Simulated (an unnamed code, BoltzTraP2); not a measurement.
# Carriers in CdTe

How do electrons and holes move in CdTe? Find the band edges, their curvature and the transport coefficients against doping.

Calculated with the unnamed code; DFT LDA, scalar-relativistic, plane waves, PAW.

The database entry behind the starting cell differs from later determinations by our own check (an axis about 1.1 % short against later determinations), so it need not match the best structure at ambient conditions.

**1. The structure**

The structure is cubic, space group F-43m (No. 216). Conventional cell: a = 6.410 Å, b = 6.410 Å, c = 6.410 Å, α = 90.00°, β = 90.00°, γ = 90.00°. Nearest to Cd lie 4 Te at 2.78 Å. Nearest to Te lie 4 Cd at 2.78 Å. Farther neighbours and most contacts between anions are not listed.

Structure file:

```cif
data_structure
_symmetry_space_group_name_H-M 'F-43m'
_symmetry_Int_Tables_number 216
_cell_length_a 6.4100
_cell_length_b 6.4100
_cell_length_c 6.4100
_cell_angle_alpha 90.000
_cell_angle_beta 90.000
_cell_angle_gamma 90.000
_cell_volume 263.37
loop_
_atom_site_label
_atom_site_type_symbol
_atom_site_symmetry_multiplicity
_atom_site_Wyckoff_symbol
_atom_site_fract_x
_atom_site_fract_y
_atom_site_fract_z
_atom_site_occupancy
Cd1 Cd 4 a 0.00000 0.00000 0.00000 1
Te1 Te 4 c 0.25000 0.25000 0.25000 1
```

**2. A first look on a coarse mesh**

A cheap first run: it tells metal from semiconductor and sets the mesh and the occupations of what follows.

Contents of input.yaml:

```yaml
crystal:
  lattice:
    - [0.0, 3.205, 3.205]
    - [3.205, 0.0, 3.205]
    - [3.205, 3.205, 0.0]
  atoms:
    - { symbol: Cd, position: [0.0, 0.0, 0.0] }
    - { symbol: Te, position: [0.75, 0.75, 0.75] }
kpoints:
  mp_grid: { grid: [6, 6, 6] }
hamiltonian:
  xc: lda
scf:
  occupations: { method: gaussian, width: 0.05 }
output:
  forces: true
  stress: true
  eigenvalues: true
```

The run is started by

```bash
$ dft run input.yaml --threads 2 --pin off --max-ram 5120MiB --backend cpu --events-out ev --progress --plain --runs-dir out
```

Numbers of over 12 decimals in the logs are rounded to 6 here.

Log:

```text
Engine: dft, x86_64-unknown-linux-gnu
Pseudopotentials: kind: paw
Pseudopotential: Cd, paw, valence charge 20, recommended cutoff 420 eV (normal), Cd.paw
Pseudopotential: Te, paw, valence charge 16, recommended cutoff 420 eV (normal), Te.paw
Functional definition: SPW92
  exchange = slater_x
  correlation = pw_c
Crystal: 2 atoms, lattice volume = 65.844 Å³
Basis set: ecut = 420 eV, 1243 PW (Γ)
Bands: 22, of which v1, the nominal top of the filled ones, is band 18 counted from 1 (17 counted from 0)
Symmetry: 24 space group operations
Space group: F-43m (ITA 216), of the structure as read, at distance tolerance 4.0e-5 Å
k-points: 16 of 216 (time reversal used)
Non-local potential: Cd, projectors of the file, l = 0: 3, l = 1: 2, l = 2: 2, l = 3: 1
Non-local potential: Te, projectors of the file, l = 0: 2, l = 1: 2, l = 2: 2, l = 3: 2
PAW form: soft (Blöchl's): semilocal exchange-correlation on the pseudo side does not see the compensation charge
PAW frozen core: Cd, regenerated for the run's functional, and the local potential with it (the file was generated under x = pbe(κ = 0.804, μ = 0.219515), c = pbe(β = 0.066725))
PAW frozen core: Te, regenerated for the run's functional, and the local potential with it (the file was generated under x = pbe(κ = 0.804, μ = 0.219515), c = pbe(β = 0.066725))
PAW one-centre angular grid: Cd, 590 points (default); XC on 64 Gauss nodes
PAW one-centre angular grid: Te, 590 points (default); XC on 64 Gauss nodes
Initial density: superposition of atomic densities (neutral atoms: chi_scale 0, normalization atom), corrected by the library's trained network
Initial wavefunctions: pseudopotential atomic-orbital guess
Functional: x = slater, c = lda
SCF iter   1: F=—  HF=-14945.811241 eV  |F-HF|=—  |Δ(HF+E_count)|=         —  Δρ=6.51e-3  dr2=2.03e-2  ethr=1.77e-3  ⟨swp⟩=6.1  Hψ=1664  notcnv=0
preconditioner: auto → none  [insulator: Δε(μ)=0.571 eV  Ē_g=11.383 eV  σ=0.050 eV  W_gap=1.00  n_scr=14 (ndim 8)  ℏωp=19.4 eV  f_vac=0.179  D(μ)=0.00/eV (n_scr^D=0)  ε∞_Penn≈3.9]
SCF iter   2: F=—  HF=-14945.804300 eV  |F-HF|=—  |Δ(HF+E_count)|=   6.94e-3  Δρ=2.11e-3  dr2=1.29e-3  ethr=5.65e-5  ⟨swp⟩=3.0  Hψ=832  notcnv=0
SCF iter   3: F=—  HF=-14945.804193 eV  |F-HF|=—  |Δ(HF+E_count)|=   1.07e-4  Δρ=1.02e-3  dr2=3.05e-4  ethr=3.58e-6  ⟨swp⟩=2.2  Hψ=515  notcnv=0
SCF iter   4: F=—  HF=-14945.804188 eV  |F-HF|=—  |Δ(HF+E_count)|=   5.00e-6  Δρ=2.97e-4  dr2=5.28e-5  ethr=8.48e-7  ⟨swp⟩=2.0  Hψ=480  notcnv=0
SCF iter   5: F=—  HF=-14945.804168 eV  |F-HF|=—  |Δ(HF+E_count)|=   2.05e-5  Δρ=2.07e-5  dr2=2.69e-7  ethr=1.47e-7  ⟨swp⟩=2.0  Hψ=485  notcnv=0
SCF iter   6: F=-14945.804168 eV  HF=-14945.804168 eV  |F-HF|=2.43e-8  |Δ(HF+E_count)|=   6.68e-8  Δρ=8.11e-6  dr2=2.76e-8  ethr=2.78e-10  ⟨swp⟩=6.7  Hψ=1594  notcnv=0
SCF 1 converged in 6 iterations: F = -14945.804168 eV  dr2 = 2.76e-8
  greatest PAW one-centre occupation: 1.000 electrons in one spin orbital (limit 2), on the Cd atom at site 0 (counted from 0), in its partial waves of l = 0
SCF converged after 6 iterations
Free energy (F): -14945.804168 eV
Harris-Foulkes:  -14945.804168 eV  (|F-HF|=2.43e-8)
Internal energy: -14945.804168 eV  (E = F + TS)
E sigma→0 (E₀):  -14945.804168 eV
Fermi energy:    7.927597 eV
--- Per-component energies (eV) ---
  E_band       = -786.058002
  E_kinetic    = 687.586662
  E_local      = -5359.069997  (includes V_loc(G=0)·N_el)
  E_nonlocal   = -263.899382
  E_hartree    = 2700.115898
  E_xc         = -299.544924
  E_vxc        = -326.523605  (∫ρ·V_xc dr)
  E_paw        = -8457.692130  (= ΣΔE_a)
  E_vpaw       = -924.389865  (= ΣTr[D̂ρ^β])
  E_aug_tail   = -0.000224  (compensation charges beyond the density's cutoff)
  E_ewald      = -3954.745301
  E_core_change = 1.445230  (= ΣΔE_core)
  E_smearing   = -0.000000  (= −TS)
  E_closure    = 0.000000  (closes the sum)
  Σ components = -14945.804168   (vs F -14945.804168, Δ=0.00e0)
--- Forces (eV/Å), atoms counted from 1 ---
  atom   1  Cd    -0.00000000     0.00000000     0.00000000
  atom   2  Te     0.00000000    -0.00000000    -0.00000000
  max |Σ_I F_I| component: 1.30e-16 eV/Å
--- Stress (GPa, compression-positive) ---
       -0.008736       0.000000      -0.000000
       -0.000000      -0.008736       0.000000
        0.000000       0.000000      -0.008736
  P = ⅓ Tr σ = -0.0087 GPa (-0.087 kbar)
--- Band table (eV; the first three rows and the last of 16) ---
  k-point 0: bands = [... 14 lower, -0.4797, 7.6210, 7.6210, 7.6210, 8.2297, 12.1324, 12.1324, 12.1324]
  k-point 1: bands = [... 14 lower, -0.4813, 5.7673, 7.3737, 7.3737, 9.3721, 12.2379, 12.4875, 12.4875]
  k-point 2: bands = [... 14 lower, -0.3923, 3.8366, 6.9642, 6.9642, 9.4105, 12.7809, 12.7809, 13.7839]
  k-point 15: bands = [... 14 lower, 0.0998, 3.1671, 5.2531, 5.3324, 11.2479, 11.2847, 14.2504, 14.5387]
```

It took 0.98 s on 2 threads of AMD EPYC 9R45, shared host; peak memory 0.37 GiB.

This step gave:

```yaml
free_energy: -14945.8042 eV
pressure: -0.008736 GPa
energy_per_atom: -7472.9021 eV
volume_per_atom: 32.92 Å³
vbm_k: 0, 0, 0
cbm_k: 0, 0, 0
gap_on_the_ground_state_mesh: 0.6087 eV
direct_gap_on_the_ground_state_mesh: 0.6087 eV
```

The cell starts near rest (0.0 GPa), and the mesh shows a gap of 0.61 eV.

**3. The cell as tabulated**

The cell keeps its given size, so that the results do not carry the functional's error in volume. Symmetry or small forces leave the ions in place.

input.yaml, the sections that differ from step 2:

```yaml
kpoints:
  mp_grid: { grid: [8, 8, 8] }
scf:
  occupations: { method: gaussian, width: 0.02 }
output:
  forces: true
  stress: true
  eigenvalues: true
  populations: true
  write_density: true
  write_potential: true
  elf: true
  volumetric_format: npy
# crystal, hamiltonian: as in step 2
```

Log:

```text
[...]
Crystal: 2 atoms, lattice volume = 65.844 Å³
Basis set: ecut = 420 eV, 1243 PW (Γ)
Bands: 22, of which v1, the nominal top of the filled ones, is band 18 counted from 1 (17 counted from 0)
Symmetry: 24 space group operations
[...]
k-points: 29 of 512 (time reversal used)
[...]
SCF iter   1: F=—  HF=-14945.818270 eV  |F-HF|=—  |Δ(HF+E_count)|=         —  Δρ=6.59e-3  dr2=2.14e-2  ethr=1.77e-3  ⟨swp⟩=6.3  Hψ=3048  notcnv=0
[...]
SCF iter   6: F=-14945.810887 eV  HF=-14945.810887 eV  |F-HF|=3.21e-8  |Δ(HF+E_count)|=   8.51e-8  Δρ=9.53e-6  dr2=3.73e-8  ethr=2.78e-10  ⟨swp⟩=10.8  Hψ=4730  notcnv=0
SCF 1 converged in 6 iterations: F = -14945.810887 eV  dr2 = 3.73e-8
[...]
SCF converged after 6 iterations
Free energy (F): -14945.810887 eV
[...]
Internal energy: -14945.810887 eV  (E = F + TS)
E sigma→0 (E₀):  -14945.810887 eV
Fermi energy:    7.923193 eV
[...]
--- Stress (GPa, compression-positive) ---
       -0.028610      -0.000000      -0.000000
        0.000000      -0.028610       0.000000
       -0.000000       0.000000      -0.028610
  P = ⅓ Tr σ = -0.0286 GPa (-0.286 kbar)
--- Band table (eV; the first three rows and the last of 29) ---
  k-point 0: bands = [... 14 lower, -0.4784, 7.6172, 7.6172, 7.6172, 8.2284, 12.1318, 12.1318, 12.1318]
  k-point 1: bands = [... 14 lower, -0.4796, 6.2999, 7.4679, 7.4679, 9.1662, 12.0974, 12.3545, 12.3545]
  k-point 2: bands = [... 14 lower, -0.4793, 4.7339, 7.1543, 7.1543, 9.4829, 12.7061, 12.7061, 12.8883]
  k-point 28: bands = [... 14 lower, 0.1230, 3.1990, 5.1350, 5.2441, 11.8848, 12.1763, 13.0839, 13.7997]
--- Löwdin populations: 2 sites ---
  site symbol       q [e]
     0     Cd     18.8666
     1     Te     16.9036
  spilling = 0.006385 (of n_electrons = 36.000000)
```

Wall time 1 s (2 threads); peak memory 0.4 GiB.

Numbers from this step:

```yaml
free_energy: -14945.8109 eV
pressure: -0.02861 GPa
energy_per_atom: -7472.9054 eV
gap_on_the_ground_state_mesh: 0.6112 eV
direct_gap_on_the_ground_state_mesh: 0.6112 eV
```

Valence density in the ac plane of a cell with a along [110], b along [-110] and c along [001] of the cube at fractional y = 0.000, with atoms of Cd and Te within 0.2 Å of it. It is the smooth field of the valence electrons, not physical close to the nuclei.

Values in e/Å³, 9 rows by 16 columns, each cell a mean:
```
10  2  0  0  0  0  1  7 10  2  0  0  0  0  1  7
 0  0  0  0  0  0  0  0  0  0  0  0  0  0  0  0
 0  0  0  0  0  0  0  0  0  0  0  0  0  0  0  0
 0  0  0  0  0  0  0  0  0  0  0  0  0  0  0  0
 0  0  0  0  0  0  0  0  0  0  0  0  0  0  0  0
 0  0  0  1  2  0  0  0  0  0  0  1  2  0  0  0
 0  0  1  8 11  2  0  0  0  0  1  8 11  2  0  0
 1  0  1  3  4  1  0  1  1  0  1  3  4  1  0  1
14  2  0  0  0  0  1 10 14  2  0  0  0  0  1 10
```
Columns run along a (9.1 Å), rows up along c (6.4 Å), edges of the conventional cell, whose origin can differ from the input's. Atoms in or near the plane, at fractional coordinates: Cd at (0.50, 0.00), Cd at (0.00, 0.00), Te at (0.75, 0.25), Te at (0.25, 0.25).

Electrostatic potential energy in the ac plane of a cell with a along [110], b along [-110] and c along [001] of the cube at fractional y = 0.000, with atoms of Cd and Te within 0.2 Å of it. With pseudopotentials it is smooth inside the atoms' cores, unlike the true potential.

Ten even steps from '0' (-19 eV) to '9' (29 eV), each cell a mean:
```
0025666654100003566665300
0135666665310024566665420
3456666666543345666666543
5566666666655566666666665
6666666666666666666666666
6666666666666666666666666
6666666666666666666666666
6666666666666666666666666
6666655566666666665566666
6665543456666666543345666
6665222235666665422224566
6653279724566665249842566
6653399933566654179962456
5553279723555554249942555
1344223224421234322224432
0024543454200014543345410
0014555554100003555555300
```
Columns run along a (9.1 Å; values clipped at the 3rd and 97th percentile), rows up along c (6.4 Å), edges of the conventional cell, whose origin can differ from the input's. Atoms in or near the plane, at fractional coordinates: Cd at (0.50, 0.00), Cd at (0.00, 0.00), Te at (0.75, 0.25), Te at (0.25, 0.25).

ELF in the ac plane of a cell with a along [110], b along [-110] and c along [001] of the cube at fractional y = 0.000, with atoms of Cd and Te within 0.2 Å of it. It is the smooth field of the valence electrons, not physical close to the nuclei.

Values, 9 rows by 16 columns, each cell a mean:
```
0.57 0.33 0.18 0.17 0.18 0.17 0.26 0.51 0.57 0.33 0.18 0.17 0.18 0.17 0.26 0.51
0.21 0.17 0.10 0.03 0.02 0.07 0.16 0.20 0.21 0.17 0.10 0.03 0.02 0.07 0.16 0.20
0.10 0.07 0.03 0.01 0.01 0.02 0.06 0.09 0.10 0.07 0.03 0.01 0.01 0.02 0.06 0.09
0.02 0.02 0.03 0.08 0.09 0.05 0.02 0.02 0.02 0.02 0.03 0.08 0.09 0.05 0.02 0.02
0.01 0.09 0.31 0.49 0.51 0.38 0.14 0.02 0.01 0.09 0.31 0.49 0.51 0.38 0.14 0.02
0.06 0.36 0.57 0.46 0.43 0.56 0.47 0.12 0.06 0.36 0.57 0.46 0.43 0.56 0.47 0.12
0.16 0.50 0.52 0.13 0.07 0.42 0.58 0.23 0.16 0.50 0.52 0.13 0.07 0.42 0.58 0.23
0.27 0.32 0.57 0.37 0.31 0.54 0.41 0.25 0.27 0.32 0.57 0.37 0.31 0.54 0.41 0.25
0.67 0.34 0.34 0.57 0.58 0.43 0.27 0.58 0.67 0.34 0.34 0.57 0.58 0.43 0.27 0.58
```
Columns run along a (9.1 Å), rows up along c (6.4 Å), edges of the conventional cell, whose origin can differ from the input's. Atoms in or near the plane, at fractional coordinates: Cd at (0.50, 0.00), Cd at (0.00, 0.00), Te at (0.75, 0.25), Te at (0.25, 0.25).

**4. Band mesh and path**

Transport needs the bands over the whole zone. They are solved at fixed density on 18×18×18 points, with empty bands.

input.yaml, the sections that differ from step 3:

```yaml
kpoints:
  mp_grid: { grid: [8, 8, 8] }
  band_path:
    path:
      - [[0.0, 0.0, 0.0], [-0.5, -0.5, 0.0], [-0.375, -0.375, 0.25]]
      - [[-0.375, 0.0, 0.375], [0.0, 0.0, 0.0], [0.0, 0.0, 0.5], [-0.5, -0.25, 0.25], [-0.5, -0.5, 0.0]]
    npoints: 8
scf:
  occupations: { method: gaussian, width: 0.01 }
  n_extra_bands: 8
output:
  eigenvalues: true
  boltztrap: { nscf_kmesh: [18, 18, 18] }
checkpoint:
  read: start.run
  write: ck
  compress: false
  write_wavefunctions: false
  write_every: 100000
# crystal, hamiltonian: as in step 3
```

Log:

```text
[...]
Crystal: 2 atoms, lattice volume = 65.844 Å³
Basis set: ecut = 420 eV, 1243 PW (Γ)
Bands: 26, of which v1, the nominal top of the filled ones, is band 18 counted from 1 (17 counted from 0)
Symmetry: 24 space group operations
[...]
k-points: 29 of 512 (time reversal used)
[...]
Stability of the state it starts from, as read at its close in the unpolarized treatment: not read negative (Ritz values of 1 − χ₀K, real part plus size of imaginary part, from 1.0 to 1.9, by its mixing steps under the symmetry group of the SCF that read it)
[...]
iter 1 solved again at ethr=9.20e-8 eV; its pass at ethr=3.10e-3 eV (dr2=3.31e-5 eV) is discarded
[...]
SCF iter   2: F=-14945.810887 eV  HF=-14945.810887 eV  |F-HF|=3.89e-9  |Δ(HF+E_count)|=   1.40e-7  Δρ=2.56e-6  dr2=5.17e-9  ethr=1.02e-10  ⟨swp⟩=5.6  Hψ=2668  notcnv=0
SCF 1 converged in 2 iterations: F = -14945.810887 eV  dr2 = 5.17e-9
[...]
NSCF: frozen V_eff on 50 k-points
[...]
SCF converged after 2 iterations
Free energy (F): -14945.810887 eV
[...]
Internal energy: -14945.810887 eV  (E = F + TS)
E sigma→0 (E₀):  -14945.810887 eV
Fermi energy:    7.922928 eV
[...]
--- Band table (eV; the first three rows and the last of 29) ---
  k-point 0: bands = [... 14 lower, -0.4786, 7.6172, 7.6172, 7.6172, 8.2284, 12.1318, 12.1318, 12.1318, ... 4 higher]
  k-point 1: bands = [... 14 lower, -0.4798, 6.2999, 7.4679, 7.4679, 9.1662, 12.0974, 12.3545, 12.3545, ... 4 higher]
  k-point 2: bands = [... 14 lower, -0.4795, 4.7339, 7.1543, 7.1543, 9.4829, 12.7061, 12.7061, 12.8883, ... 4 higher]
  k-point 28: bands = [... 14 lower, 0.1228, 3.1990, 5.1350, 5.2441, 11.8848, 12.1763, 13.0839, 13.7997, ... 4 higher]
```

Elapsed: 4.9 s, on 2 threads; peak memory 0.48 GiB.

The electronic bands at the labelled points (eV, zero at the Fermi level of the run; v1 is the highest filled band, c1 the lowest empty one):

| point | v3 | v2 | v1 | c1 | c2 | c3 | c4 |
| --- | --- | --- | --- | --- | --- | --- | --- |
| Γ | -0.31 | -0.31 | -0.31 | 0.31 | 4.21 | 4.21 | 4.21 |
| halfway | -3.11 | -1.48 | -1.48 | 2.56 | 2.86 | 6.15 | 6.15 |
| X | -4.84 | -2.30 | -2.30 | 2.08 | 2.25 | 8.48 | 8.86 |
| halfway | -4.81 | -2.62 | -2.21 | 2.23 | 2.81 | 7.75 | 8.20 |
| U | -4.75 | -3.05 | -1.96 | 2.44 | 4.14 | 6.97 | 7.16 |
| jump to K | -4.75 | -3.05 | -1.96 | 2.44 | 4.14 | 6.97 | 7.16 |
| halfway | -3.48 | -1.92 | -0.79 | 2.46 | 4.47 | 4.95 | 5.02 |
| Γ | -0.31 | -0.31 | -0.31 | 0.31 | 4.21 | 4.21 | 4.21 |
| halfway | -3.19 | -0.77 | -0.77 | 1.56 | 4.78 | 4.78 | 4.96 |
| L | -4.99 | -1.14 | -1.14 | 1.37 | 4.82 | 4.82 | 6.56 |
| halfway | -4.79 | -2.52 | -1.67 | 2.87 | 4.15 | 5.63 | 6.85 |
| W | -4.72 | -2.79 | -2.68 | 3.96 | 4.25 | 5.16 | 5.88 |
| halfway | -4.79 | -2.55 | -2.50 | 2.82 | 2.93 | 7.12 | 7.20 |
| X | -4.84 | -2.30 | -2.30 | 2.08 | 2.25 | 8.48 | 8.86 |

The electronic bands as a text plot (rows in eV, shown from -5.0 to 4.2 only):

```
    4.0 |++               +      ++++++++++           ++  ++
    3.6 |  ++            +                              ++  +
    3.3 |    +          +                              +
    2.9 |     ++++     +    ++++                      +      +
    2.5 |    ++++++++ +  +++    +                    +        +++
    2.1 |         +++++++        ++                 +          ++
    1.7 |  ++                      ++       +     ++
    1.3 |                                +++ +++++
    1.0 | +                          +
    0.6 |                               +
    0.2 |+                            ++
   -0.2 |*                           ****
   -0.6 | ***                    *****   ****
   -1.0 | *  *                ***  ***  *    *****
   -1.3 |     **            **   **               ****
   -1.7 |  **   **         *    *  **    **         * *
   -2.1 |         *********                          * **
   -2.5 |    *        **      **           *          *  ********
   -2.9 |               *** **   **                    ******
   -3.3 |     **           *                *
   -3.6 |       **              *
   -4.0 |                     **             **
   -4.4 |         *         **                 *
   -4.8 |          *********                    *****************
         Γ           X  U|K            Γ         L        W     X
```

The path shows a direct gap of 0.61 eV (valence top at Γ, conduction bottom at Γ).

**5. Curvature at the band edges**

The curvature is taken from levels at small steps around each extremum, in 13 directions and at two step lengths.

input.yaml, the sections that differ from step 4:

```yaml
kpoints:
  mp_grid: { grid: [8, 8, 8] }
output:
  eigenvalues: true
  eigenstates:
    kpoints:
      - [0.0, 0.0, 0.0]
      - [0.0, 0.004080733, 0.004080733]
      - [0.004080733, 0.0, 0.004080733]
      - [0.004080733, 0.004080733, 0.0]
      - [0.002885514, 0.002885514, 0.005771028]
      - [-0.002885514, 0.002885514, 0.0]
      - [0.002885514, 0.005771028, 0.002885514]
      - [-0.002885514, 0.0, 0.002885514]
      [... 98 more points cut here ...]
# crystal, hamiltonian, scf, checkpoint: as in step 4
```

Log:

```text
[...]
Crystal: 2 atoms, lattice volume = 65.844 Å³
Basis set: ecut = 420 eV, 1243 PW (Γ)
Bands: 26, of which v1, the nominal top of the filled ones, is band 18 counted from 1 (17 counted from 0)
Symmetry: 24 space group operations
[...]
k-points: 29 of 512 (time reversal used)
[...]
SCF iter   2: F=-14945.810887 eV  HF=-14945.810887 eV  |F-HF|=3.89e-9  |Δ(HF+E_count)|=   1.40e-7  Δρ=2.56e-6  dr2=5.17e-9  ethr=1.02e-10  ⟨swp⟩=5.6  Hψ=2668  notcnv=0
SCF 1 converged in 2 iterations: F = -14945.810887 eV  dr2 = 5.17e-9
[...]
SCF converged after 2 iterations
Free energy (F): -14945.810887 eV
[...]
Internal energy: -14945.810887 eV  (E = F + TS)
E sigma→0 (E₀):  -14945.810887 eV
Fermi energy:    7.922928 eV
[...]
--- Band table (eV; the first three rows and the last of 29) ---
  k-point 0: bands = [... 14 lower, -0.4786, 7.6172, 7.6172, 7.6172, 8.2284, 12.1318, 12.1318, 12.1318, ... 4 higher]
  k-point 1: bands = [... 14 lower, -0.4798, 6.2999, 7.4679, 7.4679, 9.1662, 12.0974, 12.3545, 12.3545, ... 4 higher]
  k-point 2: bands = [... 14 lower, -0.4795, 4.7339, 7.1543, 7.1543, 9.4829, 12.7061, 12.7061, 12.8883, ... 4 higher]
  k-point 28: bands = [... 14 lower, 0.1228, 3.1990, 5.1350, 5.2441, 11.8848, 12.1763, 13.0839, 13.7997, ... 4 higher]
```

It took 3.5 s on 2 threads; peak memory 0.42 GiB.

Numbers from this step:

| Quantity | Value |
| --- | --- |
| gap | 0.6112 eV |
| least direct gap at the extrema | 0.6112 eV |

Principal masses from central differences at 0.008 and 0.03 1/Å; none where several bands meet, where no mass tensor could be fitted or where the gap at the point is too small for a parabola. Band extrema:

| band | point | k1 | k2 | k3 | valleys in the zone | degeneracy | E - E_VBM (eV) | direct gap there (eV) | m1 (m_e) | m2 (m_e) | m3 (m_e) | DOS mass of one valley (m_e) | conductivity mass (m_e) | non-parabolicity (1/eV) |
| --- | --- | --- | --- | --- | --- | --- | --- | --- | --- | --- | --- | --- | --- | --- |
| conduction | Γ | 0 | 0 | 0 | 1 | 1 | 0.6112 | 0.6112 | 0.0501 | 0.0501 | 0.0501 | 0.0501 | 0.0501 | 1.6 |
| valence | Γ | 0 | 0 | 0 | 1 | 3 | 0 | 0.6112 | - | - | - | - | - | - |

Cartesian directions of the cell. Directional masses, by row:

| band | point | branch from the edge | offset from the edge (eV) | m along 100 (m_e) | m along 010 (m_e) | m along 001 (m_e) | m along 110 (m_e) | m along 101 (m_e) | m along 011 (m_e) | m along 111 (m_e) |
| --- | --- | --- | --- | --- | --- | --- | --- | --- | --- | --- |
| conduction | Γ | 1 | 0 | 0.0501 | 0.0501 | 0.0501 | 0.0501 | 0.0501 | 0.0501 | 0.0501 |
| valence | Γ | 1 | 0 | 0.48 | 0.48 | 0.48 | 2.49 | 2.49 | 2.49 | 1.04 |
| valence | Γ | 2 | 0 | 0.48 | 0.48 | 0.48 | 0.48 | 0.48 | 0.48 | 1.04 |
| valence | Γ | 3 | 0 | 0.0507 | 0.0507 | 0.0507 | 0.0468 | 0.0468 | 0.0468 | 0.0456 |

The band alignment (eV, zero at the valence-band maximum):

|  | energy (eV) |
| --- | --- |
| conduction Γ | 0.61 |
| valence Γ | 0.00 |
| valence Γ | 0.00 |
| valence Γ | 0.00 |

The refined gap is 0.611 eV, within a few meV of the value on the ground-state mesh. The valence top is threefold here, which spin–orbit coupling would split.

[end of part 1 of 2]

[Launcher and loader lines and one remark on files are left out of these logs.]

[Logs are printed without paths, hosts, clocks, repeated set-up lines and the standing remarks that a program may print on its own settings, such as how far it seeks lower states.]

[Hosts, paths, dates, database ids (printed as entryN), source tags and the programs' standing remarks are cut or masked in the printed files.]
